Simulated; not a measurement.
Planning a run of the program on SnPS3 (Pc). The input:

```yaml
crystal:
  lattice:
    - [6.513, 0.0, 0.0]
    - [0.0, 7.488, 0.0]
    - [-6.3247841141, 0.0, 9.3761110691]
  atoms:
    - { symbol: Sn, position: [0.8046, 0.3856, 0.527] }
    - { symbol: Sn, position: [0.8046, 0.6144, 0.027] }
    - { symbol: Sn, position: [0.2409, 0.1245, 0.0279] }
    - { symbol: Sn, position: [0.2409, 0.8755, 0.5279] }
    - { symbol: P, position: [0.8728, 0.8608, 0.6836] }
    - { symbol: P, position: [0.8728, 0.1392, 0.1836] }
    - { symbol: P, position: [0.1266, 0.6447, 0.8174] }
    - { symbol: P, position: [0.1266, 0.3553, 0.3174] }
    - { symbol: S, position: [0.1021, 0.0517, 0.6942] }
    - { symbol: S, position: [0.1021, 0.9483, 0.1942] }
    - { symbol: S, position: [0.9025, 0.448, 0.805] }
    - { symbol: S, position: [0.9025, 0.552, 0.305] }
    - { symbol: S, position: [0.7038, 0.9462, 0.7788] }
    - { symbol: S, position: [0.7038, 0.0538, 0.2788] }
    - { symbol: S, position: [0.3652, 0.7437, 0.0149] }
    - { symbol: S, position: [0.3652, 0.2563, 0.5149] }
    - { symbol: S, position: [0.6407, 0.7511, 0.4898] }
    - { symbol: S, position: [0.6407, 0.2489, 0.9898] }
    - { symbol: S, position: [0.2859, 0.5633, 0.7147] }
    - { symbol: S, position: [0.2859, 0.4367, 0.2147] }
kpoints:
  mp_grid: { grid: [4, 2, 2] }
hamiltonian:
  xc: lda
  pseudopotentials: { kind: paw, source: dft }
scf:
  occupations: { method: fixed }
gw:
  n_empty_bands: 1539
  ecut_chi: 130.0
  qp_bands: [v4, c4]
  qp_kpoints: band_edges
  screening: { model: contour_deformation }
```

```sh
dft run input.yaml --threads 16 --pin off --max-ram 92160MiB --backend cuda --events-out ev --progress --plain --runs-dir out --devices 1 --max-vram 157GiB
```

Estimate wall time and host memory on 1 × NVIDIA GB200 with 16 threads of Arm Neoverse V2, shared host.

It took 1.9 min; on shared hardware allow 57 s to 3.8 min. Peak host memory was 12 GiB. The sizes that set the cost: 16837 plane waves a state, 12 irreducible k points, 1629 bands summed, 1537 plane waves in the screening and 9 SCF cycles.

The screening grows as filled bands × empty bands × pairs of k points, times the square of the screening basis for the matrix.

[Paths, hosts, dates, memory and timing lines, banners, echoed tables and standing remarks are left out of the program output.]

[Logs are printed without paths, hosts, clocks, repeated set-up lines and the standing remarks that a program may print on its own settings, such as how far it seeks lower states.]

[Runs of the session that timed out or met a known fault of the program may be left out.]

[Cells called generated may have been cut or substituted from an entry of the Crystallography Open Database or the Materials Project.]

[Hosts, paths, dates, database ids (printed as entryN), source tags and the programs' standing remarks are cut or masked in the printed files.]
